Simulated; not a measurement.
# Bands by layer and vacuum level of bilayer MgAl2S4, part 2 of 4

How far below the vacuum do the levels of bilayer MgAl2S4 lie, and where along the normal do they sit?

DFT, PBEsol, plane-wave PAW, default files, scalar-relativistic (the session's first sound run).

So far, gap on the k-mesh (eV): step 3 (relaxation) 1.91.

## 4. Bands by layer

The main run: bands along the zone's path, each state's share in the top and middle regions, the DOS and the planar potential.

The input, input.yaml:

```yaml
crystal:
  lattice:
    - [3.6430513135, 0.0, 0.0]
    - [-1.8215256567, 3.1549749848, 0.0]
    - [0.0, 0.0, 36.999510859]
  atoms:
    - { symbol: S, position: [0.3333333333, 0.6666666667, 0.7826595785] }
    - { symbol: Al, position: [0.0, 0.0, 0.756091242] }
    - { symbol: S, position: [0.0, 0.0, 0.6979105194] }
    - { symbol: Mg, position: [0.3333333333, 0.6666666667, 0.6611133029] }
    - { symbol: S, position: [0.6666666667, 0.3333333333, 0.624343517] }
    - { symbol: Al, position: [0.6666666667, 0.3333333333, 0.5661957358] }
    - { symbol: S, position: [0.3333333333, 0.6666666667, 0.5398924891] }
    - { symbol: S, position: [0.6666666667, 0.3333333333, 0.4601075109] }
    - { symbol: Al, position: [0.3333333333, 0.6666666667, 0.4338042642] }
    - { symbol: S, position: [0.3333333333, 0.6666666667, 0.375656483] }
    - { symbol: Mg, position: [0.6666666667, 0.3333333333, 0.3388866971] }
    - { symbol: S, position: [0.0, 0.0, 0.3020894806] }
    - { symbol: Al, position: [0.0, 0.0, 0.243908758] }
    - { symbol: S, position: [0.6666666667, 0.3333333333, 0.2173404215] }
kpoints:
  mp_grid: { grid: [12, 12, 1] }
scf:
  occupations: { method: fermi_dirac, width: 0.02 }
  n_extra_bands: 15
hamiltonian:
  xc: pbesol
  pseudopotentials: { kind: paw }
output:
  forces: true
  write_potential: true
  volumetric_format: []
  efg: { contact_densities: true }
  dos:
    projected: true
    de: 0.05
    e_range: [-30, 12]
    method: { smearing: { sigma: 0.12, scheme: gaussian } }
  eigenstates:
    kpoints:
      - [0.33333333, 0.33333333, 0.0]
      - [0.3125, 0.3125, 0.0]
      - [0.29166667, 0.29166667, 0.0]
      - [0.27083333, 0.27083333, 0.0]
      - [0.25, 0.25, 0.0]
      - [0.22916667, 0.22916667, 0.0]
      # [... 30 more points ...]
      - [0.375, 0.25, 0.0]
      - [0.35416667, 0.29166667, 0.0]
    e_range: [-8.0, 6.0]
    unfold:
      supercell_matrix: [[1, 0, 0], [0, 1, 0], [0, 0, 1]]
      layers:
        axis: 3
        edges: [0.109231, 0.272999, 0.44434, 0.55566, 0.726999, 0.890768]
```

On the command line:

```bash
$ dft run input.yaml --threads 4 --pin off --max-ram 12288MiB --backend cpu --events-out ev --progress --plain --runs-dir out
```

Numbers of over 12 decimals in the logs are rounded to 6 here.

The program printed:

```text
[...]
Crystal: 14 atoms, lattice volume = 425.263 Å³
Basis set: ecut = 420 eV, 8187 PW (Γ), exchange–correlation on 50×50×500 points (8 copies of the dense FFT grid, shifted against one another)
Bands: 55, of which v1, the nominal top of the filled ones, is band 40 counted from 1 (39 counted from 0)
Symmetry: 12 space group operations
[...]
k-points: 19 of 144
[...]
SCF iter   1: F=—  HF=-13017.806838 eV  |F-HF|=—  |Δ(HF+E_count)|=         —  Δρ=3.14e-3  dr2=6.83e-2  ethr=1.77e-3  ⟨swp⟩=9.7  Hψ=5862  notcnv=0  defer=11
[...]
SCF iter   8: F=-13017.788810 eV  HF=-13017.788810 eV  |F-HF|=1.43e-8  |Δ(HF+E_count)|=   1.36e-7  Δρ=1.37e-6  dr2=1.28e-8  ethr=1.25e-10  ⟨swp⟩=20.6  Hψ=9024  notcnv=0
SCF 1 converged in 8 iterations: F = -13017.788810 eV  dr2 = 1.28e-8
[...]
NSCF: frozen V_eff on 38 k-points
SCF converged after 8 iterations
Free energy (F): -13017.788810 eV
[...]
Internal energy: -13017.788810 eV  (E = F + TS)
E sigma→0 (E₀):  -13017.788810 eV
Fermi energy:    2.664052 eV
[...]
--- Forces (eV/Å), atoms counted from 1 ---
  atom   1  S     -0.00000000     0.00000000     0.07514712
  atom   2  Al     0.00000000    -0.00000000     0.05411291
  atom   3  S     -0.00000000    -0.00000000     0.02641565
  atom   4  Mg    -0.00000000    -0.00000000     0.00726074
  atom   5  S     -0.00000000     0.00000000    -0.00762704
  atom   6  Al     0.00000000     0.00000000    -0.00040741
  atom   7  S      0.00000000    -0.00000000    -0.01212792
  atom   8  S     -0.00000000     0.00000000     0.01212792
  atom   9  Al     0.00000000    -0.00000000     0.00040741
  atom  10  S      0.00000000    -0.00000000     0.00762704
  atom  11  Mg     0.00000000     0.00000000    -0.00726074
  atom  12  S     -0.00000000     0.00000000    -0.02641565
  atom  13  Al     0.00000000     0.00000000    -0.05411291
  atom  14  S      0.00000000    -0.00000000    -0.07514712
  max |Σ_I F_I| component: 2.77e-17 eV/Å
--- PAW observables at the nuclei: V_zz in 10²¹ V/m², potentials from the cell's mean, atoms counted from 1 ---
  atom   1  S  V_zz =    -7.157552   η = 0.0000   by run symmetry: allowed
            electrostatic potential = -1627.131674 V   contact ρ = 19698.990139 e/Å³
  atom   2  Al V_zz =    -2.647762   η = 0.0000   by run symmetry: allowed
            electrostatic potential = -1221.746526 V   contact ρ = 10041.633284 e/Å³
  atom   3  S  V_zz =    +8.169819   η = 0.0000   by run symmetry: allowed
            electrostatic potential = -1628.846615 V   contact ρ = 19696.733262 e/Å³
  atom   4  Mg V_zz =    -0.126755   η = 0.0000   by run symmetry: allowed
            electrostatic potential = -1096.889773 V   contact ρ = 7762.504863 e/Å³
  atom   5  S  V_zz =    +8.122908   η = 0.0000   by run symmetry: allowed
            electrostatic potential = -1628.845012 V   contact ρ = 19696.734464 e/Å³
  atom   6  Al V_zz =    -2.603843   η = 0.0000   by run symmetry: allowed
            electrostatic potential = -1221.743673 V   contact ρ = 10041.644771 e/Å³
  atom   7  S  V_zz =    -7.136593   η = 0.0000   by run symmetry: allowed
            electrostatic potential = -1627.107242 V   contact ρ = 19699.137561 e/Å³
  atom   8  S  V_zz =    -7.136593   η = 0.0000   by run symmetry: allowed
            electrostatic potential = -1627.107242 V   contact ρ = 19699.137561 e/Å³
  atom   9  Al V_zz =    -2.603843   η = 0.0000   by run symmetry: allowed
            electrostatic potential = -1221.743673 V   contact ρ = 10041.644771 e/Å³
  atom  10  S  V_zz =    +8.122908   η = 0.0000   by run symmetry: allowed
            electrostatic potential = -1628.845012 V   contact ρ = 19696.734464 e/Å³
  atom  11  Mg V_zz =    -0.126755   η = 0.0000   by run symmetry: allowed
            electrostatic potential = -1096.889773 V   contact ρ = 7762.504863 e/Å³
  atom  12  S  V_zz =    +8.169819   η = 0.0000   by run symmetry: allowed
            electrostatic potential = -1628.846615 V   contact ρ = 19696.733262 e/Å³
  atom  13  Al V_zz =    -2.647762   η = 0.0000   by run symmetry: allowed
            electrostatic potential = -1221.746526 V   contact ρ = 10041.633284 e/Å³
  atom  14  S  V_zz =    -7.157552   η = 0.0000   by run symmetry: allowed
            electrostatic potential = -1627.131674 V   contact ρ = 19698.990139 e/Å³
--- Band table (eV; the first three rows and the last of 19) ---
  k-point 0: bands = [... 36 lower, 1.7003, 1.7003, 1.7010, 1.7010, 3.9328, 4.0574, 4.2104, 4.2252, ... 11 higher]
  k-point 1: bands = [... 36 lower, 1.4121, 1.4410, 1.6731, 1.6745, 4.3225, 4.4271, 4.5762, 4.5887, ... 11 higher]
  k-point 2: bands = [... 36 lower, 0.9635, 0.9669, 1.5817, 1.5850, 4.7908, 4.8654, 4.9537, 5.0340, ... 11 higher]
  k-point 18: bands = [... 36 lower, -0.2839, -0.2802, 0.0238, 0.0238, 4.7783, 5.1109, 5.1109, 5.3397, ... 11 higher]
```

It took 20 s on 4 threads of Intel Xeon Platinum 8375C at 2.90GHz (Ice Lake), shared host; peak memory 1.2 GiB.

This step gave:

```yaml
free_energy: -13017.7888 eV
fermi_energy: 2.664 eV
gap_on_the_k_mesh: 1.910 eV
zero_of_energy: valence-band maximum
share_of_occupied_states_in_no_projected_shell: 0.0113 of the occupied states in the window
ionisation_potential_upper_face: 5.305 eV
ionisation_potential_lower_face: 5.305 eV
```

A(k,E), total over k along the path and E. Zero: valence-band maximum.

Ten even steps from '_' (0.2 eV⁻¹) to '@' (9.4 eV⁻¹), each cell a mean:
```
++++====++**++--::--**%%%%%%##++==----::............::==++++
::----==++++**##**++::......::----::----::::......::------::
------==========++==..________::::....::::--::::::----------
::::::....________::==::....--======--....::::::::--==--::::
____________________..======::..__..::==--::....----..______
________________________....__________..::--====--..________
____________________________________________________________
____________________________________________________________
____________________....::::....____________________________
______________..::--++**##**++==--::::::........____________
________..::--======++++====++++==--::::::::::::::::..______
....::----==----==++--::::::::========--------::::::--::....
**++++======++++==--::----------========----==========++++**
++++++++**++==--::--++%%@@@@**==----========----====++++++++
::------::::--==****##**==++####****++==============------::
++==------==**++==++--::..::::++==--==******######++====++++
********####++====::..________..--------====----==**++++****
..::--++++==----::::............::--------==++++++++**==::..
--====::....::--::..............::--::................====--
--::......::--::::::............::::--::______________..::--
--------==--..........................----..________..::----
------::..______________________________::==============----
```
Columns: k along the path (Å⁻¹) from 0 to 2.72; rows upwards: E (eV) from -6.74 to 4.82.

A(k,E), top over k along the path and E. Zero: valence-band maximum.

Values in eV⁻¹, 12 rows by 16 columns, each cell a mean:
```
0.76 0.77 1.03 1.29 1.02 1.09 1.20 1.16 0.89 0.66 0.46 0.24 0.18 0.27 0.76 0.77
0.64 0.64 0.64 0.64 0.81 0.59 0.20 0.30 0.72 0.55 0.39 0.55 0.57 0.68 0.69 0.64
0.09 0.09 0.07 0.07 0.09 0.39 0.73 0.65 0.24 0.40 0.72 0.68 0.63 0.66 0.21 0.10
0.03 0.03 0.03 0.03 0.04 0.06 0.11 0.08 0.05 0.05 0.09 0.22 0.30 0.11 0.04 0.03
0.03 0.03 0.03 0.03 0.04 0.06 0.08 0.07 0.05 0.04 0.04 0.05 0.05 0.04 0.03 0.03
0.04 0.05 0.07 0.09 0.11 0.14 0.14 0.15 0.13 0.09 0.08 0.08 0.08 0.07 0.05 0.04
0.28 0.26 0.24 0.28 0.31 0.31 0.37 0.34 0.30 0.30 0.27 0.26 0.26 0.24 0.26 0.28
0.53 0.55 0.50 0.42 0.74 1.34 1.75 1.66 1.09 0.77 0.59 0.58 0.55 0.53 0.53 0.53
0.53 0.50 0.69 1.10 1.12 0.81 0.36 0.48 1.01 0.85 1.00 1.08 1.16 0.97 0.56 0.53
0.33 0.73 0.87 0.64 0.57 0.32 0.28 0.29 0.40 0.66 0.48 0.36 0.31 0.52 0.76 0.34
0.78 0.42 0.37 0.60 0.35 0.25 0.24 0.25 0.27 0.50 0.42 0.12 0.09 0.11 0.31 0.77
0.75 0.73 0.52 0.15 0.08 0.10 0.12 0.11 0.09 0.10 0.43 0.70 0.64 0.68 0.74 0.75
```
Columns: k along the path (Å⁻¹) from 0 to 2.72; rows upwards: E (eV) from -6.74 to 4.82.

A(k,E), middle over k along the path and E. Zero: valence-band maximum.

Ten even steps from '0' (0.03 eV⁻¹) to '9' (3.30 eV⁻¹), each cell a mean:
```
222234321245554322110000001222
111223454311111211111100112211
111122334310000121011111112111
111000000231113333210111122111
000000000013332001232111220000
000000000000110000002333200000
000000000000000000000000000000
000000000000000000000000000000
000000000000000000000000000000
000000000000000000000000000000
000000000000000000000000000000
000000000011111000100000000000
111111111111221111111111111111
211111111258996421111111111222
111111135676457665432222211111
111112443531112433345556531111
112244323200000132112222343111
012343232100000113211111123210
334211121111011112210000001333
321012210000000001220000000123
322332100000000000123100001123
333210000000000000002333344433
```
Columns: k along the path (Å⁻¹) from 0 to 2.72; rows upwards: E (eV) from -6.74 to 4.82.

Peaks of A(k,E) at the labelled points: for each region the eleven nearest the zero at most, each over 6 % of that point's highest, and the highest may be left out; weight and spread sum the levels within three half widths or 0.3 eV, so near peaks share levels. Peaks of the spectral function, the first 40 of 71 rows:

```
point  weight on  E (eV)  A (1/eV)  weight near the peak  rms spread of levels (eV)
    K      total   -6.24     6.404                     4                      0.044
    K      total   -5.14      5.78                     4                      0.111
    K      total   -3.66     8.635                     8                      0.246
    K      total   -3.22     5.091                     6                      0.211
    K      total    -2.4     5.086                     6                      0.203
    K      total   -1.98     8.088                     8                      0.265
    K      total    3.42     4.639                     4                        0.2
    K      total    4.52     6.453                     6                      0.189
    K        top    -6.2     1.512                 0.911                      0.002
    K        top   -5.14     1.601                 0.961                      0.007
    K        top   -3.64     0.615                 0.658                      0.262
    K        top    -3.2     0.651                 0.565                      0.219
    K        top   -2.42     0.754                 0.605                      0.208
    K        top      -2     0.587                 0.805                      0.311
    K        top    3.42     1.167                 0.765                      0.097
    K        top    4.58     1.256                     1                      0.149
    K     middle   -5.32     1.606                 1.385                      0.148
    K     middle   -5.12     1.542                 1.385                      0.148
    K     middle   -3.66     0.665                 0.752                       0.28
    K     middle    -3.2     0.752                 0.604                      0.223
    K     middle   -2.42     0.926                 0.646                      0.184
    K     middle      -2      0.55                 0.918                      0.331
    K     middle    -1.7     0.594                 0.427                      0.151
    K     middle    3.08     0.582                 0.564                      0.258
    K     middle    3.62     0.493                 0.564                      0.258
    K     middle    4.46     0.983                 0.899                      0.209
    K     middle    4.86     0.811                 0.899                      0.209
    Γ      total   -5.84     2.778                     2                      0.096
    Γ      total    -4.9      2.16                     2                      0.226
    Γ      total   -4.48     2.158                     2                      0.226
    Γ      total   -3.26     2.541                     2                      0.309
    Γ      total   -2.34     12.68                    10                      0.193
    Γ      total    -1.4     2.882                     2                      0.236
    Γ      total   -0.44     7.766                     8                      0.225
    Γ      total   -0.02     7.682                     8                      0.225
    Γ      total    2.44     5.129                     4                       0.12
    Γ        top   -5.78     0.322                 0.212                      0.093
    Γ        top    -4.9     0.404                 0.389                      0.226
    Γ        top   -4.48     0.416                 0.389                      0.226
    Γ        top   -3.26     0.473                 0.381                      0.308
```

The DOS has structure finer than the step of the table below, so its rows give means over 0.5 eV, whole bins alone (the curve runs from -16.0 to 4.59 eV). Peaks (eV: height): total -12.91: 10.7, -11.51: 14.2, -3.41: 13.2, -1.81: 11.0; S 3p -6.31: 4.93, -3.41: 10.3, -1.81: 10.1, 4.19: 2.11; S 3s -12.91: 8.26, -11.51: 11.8; Al 3p -12.91: 2.03, -3.41: 1.96, 3.29: 2.94, 4.29: 2.21; Al 3s -13.81: 0.711, -6.31: 2.09, 3.39: 1.59, 4.09: 2.48.

* holds the states left over by the projection beside any projected weight of its own. The DOS by E, zero at the valence-band maximum; means over each step; values in states/eV/cell:

```
E (eV)    total     S 3p     S 3s    Al 3p    Al 3s    Mg 3s   Mg 3p*
 -15.0        0        0        0        0        0        0        0
 -14.5   0.0899  0.00114   0.0560  0.00933   0.0222  0.00108        0
 -14.0     2.31   0.0452     1.47    0.284    0.479   0.0231   2.5e-6
 -13.5     4.68   0.0852     3.15    0.837    0.567   0.0199   8.3e-6
 -13.0     8.31   0.0789     6.24     1.58    0.361   0.0284   8.8e-6
 -12.5     2.67   0.0199     1.83    0.427   0.0296    0.353   7.8e-5
 -12.0     4.81   0.0552     3.72    0.588    0.149    0.288   0.0129
 -11.5     9.04   0.0933     7.49    0.946    0.410   0.0699   0.0336
 -11.0   0.0894   8.4e-4   0.0751  0.00790  0.00456   6.4e-4   3.2e-4
 -10.5        0        0        0        0        0        0        0
 -10.0        0        0        0        0        0        0        0
  -9.5        0        0        0        0        0        0        0
  -9.0        0        0        0        0        0        0        0
  -8.5        0        0        0        0        0        0        0
  -8.0        0        0        0        0        0        0        0
  -7.5        0        0        0        0        0        0        0
  -7.0    0.285    0.176  0.00607   0.0293   0.0697   7.0e-4  0.00286
  -6.5     5.57     3.42    0.162    0.513     1.40   0.0164   0.0550
  -6.0     4.96     3.08    0.271    0.344     1.15   0.0768   0.0459
  -5.5     3.12     1.97    0.234    0.188    0.585    0.117   0.0247
  -5.0     2.88     1.87    0.205    0.482    0.285  0.00659   0.0331
  -4.5     7.98     5.89    0.255     1.27    0.257    0.233   0.0788
  -4.0     10.4     8.02    0.274     1.45    0.139    0.448    0.108
  -3.5     11.8     9.20    0.384     1.72    0.157    0.149    0.144
  -3.0     8.25     6.83    0.217    0.943   0.0681   0.0722    0.124
  -2.5     9.31     8.31    0.158    0.516   0.0742   0.0863    0.170
  -2.0     10.5     9.60    0.174    0.348   0.0818    0.114    0.213
  -1.5     8.57     8.03   0.0968    0.176   0.0306   0.0470    0.185
  -1.0     5.74     5.46   0.0361    0.111  0.00562   0.0137    0.121
  -0.5     5.10     4.89   0.0158    0.108  0.00167  0.00475   0.0830
   0.0     1.51     1.45  0.00271   0.0395   8.8e-5  0.00127   0.0201
   0.5  0.00311  0.00298        0   8.9e-5        0        0   3.8e-5
   1.0        0        0        0        0        0        0        0
   1.5  0.00860   4.3e-4  0.00126  0.00467   3.9e-4   4.9e-4  0.00137
   2.0     1.19   0.0962    0.150    0.571    0.109   0.0397    0.224
   2.5     3.58    0.400    0.436     1.54    0.462   0.0865    0.658
   3.0     5.75    0.941    0.553     2.16    0.884    0.124     1.09
   3.5     7.63     1.59    0.510     2.39     1.41    0.133     1.61
   4.0     7.03     1.69    0.377     1.36     1.96    0.120     1.53
```

This run's widths, added to any smearing of the DOS itself: Gaussian 0.2 eV, Lorentzian 0.2 eV plus 0.03 an eV of depth. Intensity against binding energy, zero at the valence-band maximum; values in % of the maximum within 13 eV:

```
binding energy (eV)  21.2 eV  60 eV  250 eV  1486.7 eV  5950 eV
                 -1     1.51   1.06    1.41      0.920    0.359
                  0     11.3   4.03    8.90       6.55     1.70
                  1     35.9   14.6    28.8       20.3     5.35
                  2     79.3   56.4    71.0       38.1     11.0
                  3     83.4   81.8    82.1       35.7     11.1
                  4     78.0   71.8    76.9       38.7     13.6
                  5     28.2   31.3    31.0       18.0     8.74
                  6     36.6   43.3    41.9       25.8     13.7
                  7     8.04   9.36    9.14       6.13     3.52
                  8     1.73   2.45    2.46       2.33     1.74
                  9    0.875   1.88    1.96       2.73     2.41
                 10    0.553   2.45    2.78       5.33     5.15
                 11        -   6.89    10.2       26.5     27.2
                 12        -   21.3    28.8       72.3     73.7
                 13        -   88.9    69.9       99.6     87.5
                 14        -   33.4    26.5       38.4     34.1
                 15        -   5.10    4.19       6.35     5.74
                 16        -      -       -          -        -
```

(Continued in part 3 of 4.)

[Logs are printed without paths, hosts, clocks, repeated set-up lines and the standing remarks that a program may print on its own settings, such as how far it seeks lower states.]

[Hosts, paths, dates, database ids (printed as entryN), source tags and the programs' standing remarks are cut or masked in the printed files.]

[Maps of the electrostatic potential energy from the program leave out the sawtooth potential of an applied field or a dipole correction, so their vacuum need not be flat; work functions include it.]
